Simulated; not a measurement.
# Angle-resolved view of monolayer H-MoSe2, part 4 of 4

Aim: the bands that angle-resolved photoemission would see on monolayer H-MoSe2, and the vacuum level.

What experiments report for this system:
- Band energy, valence band maximum at K minus that at Gamma: 0.44 eV (micro-ARPES; exfoliated monolayer, graphene cap, graphite support; 110 K; Monolayer on graphite with graphene cap; analyzer energy resolution about 50 meV). “Determination of band offsets, hybridization, and exciton binding in 2D semiconductor heterostructures”, 2017, pmc:5298850.
- Spin–orbit splitting, valence band splitting at K: 180 meV (ARPES (earlier work); monolayer MoSe2; rounded literature value quoted for comparison). Quoted in “Electronic Structure, Surface Doping, and Optical Response in Epitaxial WSe2 Thin Films”, 2016, arxiv:1603.06308.
- Work function, local work function difference between wire and hole regions (not absolute): 0.16 eV (field emission resonance spectroscopy with STM; MBE-grown islands on hBN nanomesh on Ru(0001); 77 K; Work function difference approximated from first field emission resonance peak; modulation imposed by underlying hBN/Ru moiré, not an absolute work function). “Band gap renormalization and work function tuning in MoSe2/hBN/Ru(0001) heterostructures”, 2016, arxiv:1609.01777.

DFT, PBE, plane-wave PAW, default files, scalar-relativistic (the session's first sound run).

So far. Step 4 (Bands by layer): The largest force component on a free atom is 0.112 eV/Å. The relaxation held a dispersion term that this run leaves out, so the two needn't agree; the term doesn't enter the levels. Step 6 (A slab without images along the normal): The ionisation potential, upper vacuum level less the lowest empty level (Kohn–Sham affinity) and gap on the k-mesh move by 0.00 eV at most against the base run, and the converged energy is the same to the last digits.

**7. Constant-energy maps**

Analysers record intensity over the zone at fixed energy, so the same weights are taken on a square grid of wave vectors.

Contents of input.yaml:

```yaml
crystal:
  lattice:
    - [3.2880000002, 0.0, 0.0]
    - [-1.6440000001, 2.8474915278, 0.0]
    - [0.0, 0.0, 18.225]
  atoms:
    - { symbol: Se, position: [0.6666666667, 0.3333333333, 0.5918096258] }
    - { symbol: Mo, position: [0.3333333333, 0.6666666667, 0.5] }
    - { symbol: Se, position: [0.6666666667, 0.3333333333, 0.4081903742] }
kpoints:
  mp_grid: { grid: [12, 12, 1] }
scf:
  occupations: { method: fermi_dirac, width: 0.02 }
  n_extra_bands: 8
hamiltonian:
  xc: pbe
  pseudopotentials: { kind: paw }
output:
  forces: true
  write_potential: true
  volumetric_format: []
  eigenstates:
    kpoints:
      - [0.2841236, -0.2620289, 0.0]
      - [0.3736082, -0.3067712, 0.0]
      - [0.4630927, -0.3515135, 0.0]
      - [-0.4474227, -0.3962558, 0.0]
      - [-0.3579382, -0.440998, 0.0]
      - [-0.2684536, -0.4857403, 0.0]
      # [... 73 more points ...]
      - [-0.0894845, 0.0447423, 0.0]
      - [0.0, 0.0, 0.0]
    e_range: [-3.0, 1.5]
    unfold:
      supercell_matrix: [[1, 0, 0], [0, 1, 0], [0, 0, 1]]
      layers:
        axis: 3
        edges: [0.192044, 0.433642, 0.455761, 0.544239, 0.566358, 0.807956]
```

On the command line:

```
$ dft run input.yaml --threads 2 --pin off --max-ram 4096MiB --backend cpu --events-out ev --progress --plain --runs-dir out
```

Numbers of over 12 decimals in the logs are rounded to 6 here.

The log of the run:

```text
[...]
Crystal: 3 atoms, lattice volume = 170.633 Å³
Basis set: ecut = 420 eV, 3397 PW (Γ), exchange–correlation on 48×48×250 points (8 copies of the dense FFT grid, shifted against one another)
Bands: 31, of which v1, the nominal top of the filled ones, is band 23 counted from 1 (22 counted from 0)
Symmetry: 12 space group operations
[...]
k-points: 19 of 144 (time reversal used)
[...]
SCF iter   1: F=—  HF=-15896.211713 eV  |F-HF|=—  |Δ(HF+E_count)|=         —  Δρ=2.96e-3  dr2=4.96e-3  ethr=1.77e-3  ⟨swp⟩=9.3  Hψ=2891  notcnv=0
[...]
SCF iter   8: F=-15896.218422 eV  HF=-15896.218422 eV  |F-HF|=1.52e-8  |Δ(HF+E_count)|=   2.99e-8  Δρ=1.56e-6  dr2=3.85e-9  ethr=2.17e-10  ⟨swp⟩=12.1  Hψ=3800  notcnv=0
SCF 1 converged in 8 iterations: F = -15896.218422 eV  dr2 = 3.85e-9
[...]
SCF converged after 8 iterations
Free energy (F): -15896.218422 eV
[...]
Internal energy: -15896.218422 eV  (E = F + TS)
E sigma→0 (E₀):  -15896.218422 eV
Fermi energy:    1.636112 eV
[...]
--- Forces (eV/Å), atoms counted from 1 ---
  atom   1  Se     0.00000000     0.00000000     0.11228414
  atom   2  Mo     0.00000000    -0.00000000     0.00000000
  atom   3  Se     0.00000000     0.00000000    -0.11228414
  max |Σ_I F_I| component: 4.05e-17 eV/Å
--- Band table (eV; the first three rows and the last of 19) ---
  k-point 0: bands = [... 19 lower, -1.0536, -0.2451, -0.2451, 0.5263, 3.7770, 3.7770, 4.0071, 4.0071, ... 4 higher]
  k-point 1: bands = [... 19 lower, -1.1419, -0.4037, -0.1227, 0.5027, 3.4979, 3.5703, 3.8601, 3.9214, ... 4 higher]
  k-point 2: bands = [... 19 lower, -0.8706, -0.7802, -0.1699, 0.3585, 2.9311, 3.2221, 3.5142, 4.2435, ... 4 higher]
  k-point 18: bands = [... 19 lower, -2.5382, -2.1196, -1.3051, 0.8687, 2.4059, 3.4176, 3.9832, 5.3186, ... 4 higher]
```

It took 19 s on 2 threads of Arm Neoverse V2, shared host; peak memory 0.52 GiB.

Numbers from this step:

* Fermi energy: 1.636 eV

A(k, E = -0.30 eV), top over kx and ky. Zero: valence-band maximum; centre [0, 0, 0]; axes [1, 0, 0], [0, 1, 0].

Ten even steps from '_' (0.022 eV⁻¹) to '@' (0.576 eV⁻¹):
```
____..%%==--..______..--==%%..____
______==____##++..++##____==______
______==____**++..++**____==______
____..##--++..______..++--##..____
____..##--______________--##..____
__..::..__________________..::..__
..%%@@..______..::..______..@@%%..
::..%%______..++##++..______%%..::
____**______::##@@##::______**____
::..%%______..++##++..______%%..::
..%%@@..______..::..______..@@%%..
__..::..__________________..::..__
____..##--______________--##..____
____..##--++..______..++--##..____
______==____**++..++**____==______
______==____##++..++##____==______
____..%%==--..______..--==%%..____
```
Columns: kx (Å⁻¹) from -1.37 to 1.37; rows upwards: ky (Å⁻¹) from -1.37 to 1.37.

A(k, E = -0.80 eV), top over kx and ky. Zero: valence-band maximum; centre [0, 0, 0]; axes [1, 0, 0], [0, 1, 0].

Ten even steps from '_' (0.01 eV⁻¹) to '@' (1.20 eV⁻¹):
```
::--____________@@____________--::
==..____________**____________..==
==..____________++____________..==
::--____________@@____________--::
--@@..______..--..--..______..@@--
____::##..::==========::..##::____
________==..::##..##::..==________
________--==..::..::..==--________
________::****..__..****::________
________--==..::..::..==--________
________==..::##..##::..==________
____::##..::==========::..##::____
--@@..______..--..--..______..@@--
::--____________@@____________--::
==..____________++____________..==
==..____________**____________..==
::--____________@@____________--::
```
Columns: kx (Å⁻¹) from -1.37 to 1.37; rows upwards: ky (Å⁻¹) from -1.37 to 1.37.

Levels are drawn here with a half width of 0.08 eV, so heights of A(k,E) don't compare between steps with other widths.

In the map at -0.30 eV the intensity peaks 1.08 Å⁻¹ from the map's centre (the map runs past the first zone), and 27 % of the points pass 30 % of that peak; the grid step of 0.17 Å⁻¹ is coarse against sharp contours.

**8. Other settings**

This step: DFT, PBE, plane-wave PAW, default files, scalar-relativistic; changed: scf.occupations.method = "methfessel_paxton", scf.occupations.width = 0.3, basis.ecutwfc = "51.4 Ry", scf.mixing.algorithm = "msr1", scf.mixing.beta = 0.1.

Other settings are tried.

input.yaml, the sections that differ from step 7:

```yaml
scf:
  occupations: { method: methfessel_paxton, width: 0.3 }
  n_extra_bands: 8
  mixing: { algorithm: msr1, beta: 0.1 }
output:
  forces: true
  write_potential: true
  volumetric_format: []
  dos:
    projected: true
    de: 0.05
    e_range: [-30, 12]
    method: { smearing: { sigma: 0.12, scheme: gaussian } }
basis:
  ecutwfc: "51.4 Ry"
# crystal, kpoints, hamiltonian: as in step 7
```

The log of the run:

```text
[...]
Crystal: 3 atoms, lattice volume = 170.633 Å³
Basis set: ecut = 699.332627 eV, 7117 PW (Γ), exchange–correlation on 60×60×320 points (8 copies of the dense FFT grid, shifted against one another)
Bands: 31, of which v1, the nominal top of the filled ones, is band 23 counted from 1 (22 counted from 0)
Symmetry: 12 space group operations
[...]
k-points: 19 of 144 (time reversal used)
[...]
SCF iter   1: F=—  HF=-15896.214630 eV  |F-HF|=—  |Δ(HF+E_count)|=         —  Δρ=3.00e-3  dr2=5.14e-3  ethr=1.77e-3  ⟨swp⟩=8.1  Hψ=2801  notcnv=0
[...]
SCF iter   8: F=-15896.220966 eV  HF=-15896.220966 eV  |F-HF|=8.06e-9  |Δ(HF+E_count)|=   4.50e-8  S|Δr|=    0.00e0  Δρ=2.37e-6  dr2=9.89e-9  ethr=1.08e-10  ⟨swp⟩=9.4  Hψ=3920  notcnv=0
SCF 1 converged in 8 iterations: F = -15896.220966 eV  dr2 = 9.89e-9
[...]
SCF converged after 8 iterations
Stability not checked: this state was not tested for a lower state beside it, because cold or Methfessel-Paxton smearing, or corrected tetrahedra, fill the levels in a way that the test cannot read (fill_not_monotonic; see scf.lower_state_search)
an eigenvalue changed by more than its tolerance at an iteration that met the thresholds in force, so the SCF went on 1 time: the last check found none over its tolerance
Free energy (F): -15896.220966 eV
[...]
Internal energy: -15896.221055 eV  (E = F + TS)
E sigma→0 (E₀):  -15896.220988 eV
Entropy (-TS):   0.000088 eV (0.029 meV/atom)
Fermi energy:    1.615626 eV
Step filling:    the computed levels leave a gap of 1.5373 eV = 5.1 smearing widths at the electron count; against every level under it full and every level over it empty, smearing changes F+E_penalty+E_count by +5.50e-3 meV and its σ→0 estimate by -0.017 meV
[...]
--- Forces (eV/Å), atoms counted from 1 ---
  atom   1  Se     0.00000000     0.00000000     0.11101673
  atom   2  Mo     0.00000000    -0.00000000     0.00000000
  atom   3  Se     0.00000000     0.00000000    -0.11101673
  max |Σ_I F_I| component: 4.86e-17 eV/Å
--- Band table (eV; the first three rows and the last of 19) ---
  k-point 0: bands = [... 19 lower, -1.0536, -0.2450, -0.2450, 0.5262, 3.7771, 3.7771, 4.0071, 4.0071, ... 4 higher]
  k-point 1: bands = [... 19 lower, -1.1418, -0.4036, -0.1227, 0.5027, 3.4979, 3.5703, 3.8601, 3.9214, ... 4 higher]
  k-point 2: bands = [... 19 lower, -0.8705, -0.7801, -0.1699, 0.3585, 2.9310, 3.2222, 3.5142, 4.2435, ... 4 higher]
  k-point 18: bands = [... 19 lower, -2.5383, -2.1197, -1.3051, 0.8687, 2.4060, 3.4175, 3.9832, 5.3187, ... 4 higher]
```

The job ended after 11 s (2 threads; peak memory 0.58 GiB).

Residual by cycle:

cycle, log10 residual and a bar from the least value:
```
        1       -2.3 ##############################
        2       -2.5 #############################
        3       -2.8 ###########################
        4       -3.2 #########################
        5       -4.7 #################
        6       -5.8 ###########
        7       -7.3 ####
        8       -8.0
```

The run finished with changed settings (scf.occupations.method = "methfessel_paxton", scf.occupations.width = 0.3, basis.ecutwfc = "51.4 Ry", scf.mixing.algorithm = "msr1" and scf.mixing.beta = 0.1); it serves as a test.

Side by side:

```
                    quantity   this run  sound run  difference
            free energy (eV)  -15896.22  -15896.22    -0.00254
energy at zero smearing (eV)  -15896.22  -15896.22    -0.00257
           Fermi energy (eV)     1.6156     1.6361     -0.0205
```

**9. Summary of results**

| Property | Result |
| --- | --- |
| ionisation potential | 5.29 eV |
| electron affinity (Kohn–Sham) | 3.75 eV |

The valence top of monolayer H-MoSe2 lies 5.29 eV below the vacuum and the lowest empty level 3.75 eV without spin–orbit coupling (5.19 and 3.76 eV with it). The gap on the path is direct at K; with spin–orbit coupling it is direct at K, 1.43 eV. The scalar-relativistic gap is 0.65 eV wider than in the crystal as given, the usual direction, since the bands that disperse along the stacking narrow in few sheets; relaxation of the sheet may add to it. At 1486.7 eV the valence spectrum has its highest listed peaks within 13 eV at 1.7 eV (Se 4p), 3.0 eV (Se 4p), 3.7 eV (Se 4p), 4.8 eV (Se 4p) and 12.4 eV (Se 4s). The shell named is the one with most of the intensity, cross sections included, not always the one with most states there. In the main run, from 1486.7 eV towards hard X-rays the Se 4s share grows by 24 points, as its cross section falls more slowly with photon energy than those of the shells it gains on. With spin-orbit coupling on, the ionisation potential moves from 5.29 to 5.19 eV. With Coulomb interaction cut along the normal, the ionisation potential stays within 0.02 eV. Against experiment, the valence top at K less that at Γ, with spin–orbit coupling, is 0.42 eV here and 0.44 eV measured (“Determination of band offsets, hybridization, and exciton binding in 2D semiconductor heterostructures”, 2017, pmc:5298850), alike to 0.05 eV. Against experiment, the spin–orbit splitting of the valence top at K is 0.18 eV here and 0.18 eV measured (quoted in “Electronic Structure, Surface Doping, and Optical Response in Epitaxial WSe2 Thin Films”, 2016, arxiv:1603.06308), alike to 0.05 eV. The in-plane lattice is the parent's, not this functional's own, and band edges are sensitive to such strain. The affinity uses the Kohn–Sham gap, which is too small, so the true affinity is lower and the true ionisation potential usually higher.

[Logs are printed without paths, hosts, clocks, repeated set-up lines and the standing remarks that a program may print on its own settings, such as how far it seeks lower states.]

[Hosts, paths, dates, database ids (printed as entryN), source tags and the programs' standing remarks are cut or masked in the printed files.]

[Maps of the electrostatic potential energy from the program leave out the sawtooth potential of an applied field or a dipole correction, so their vacuum need not be flat; work functions include it.]
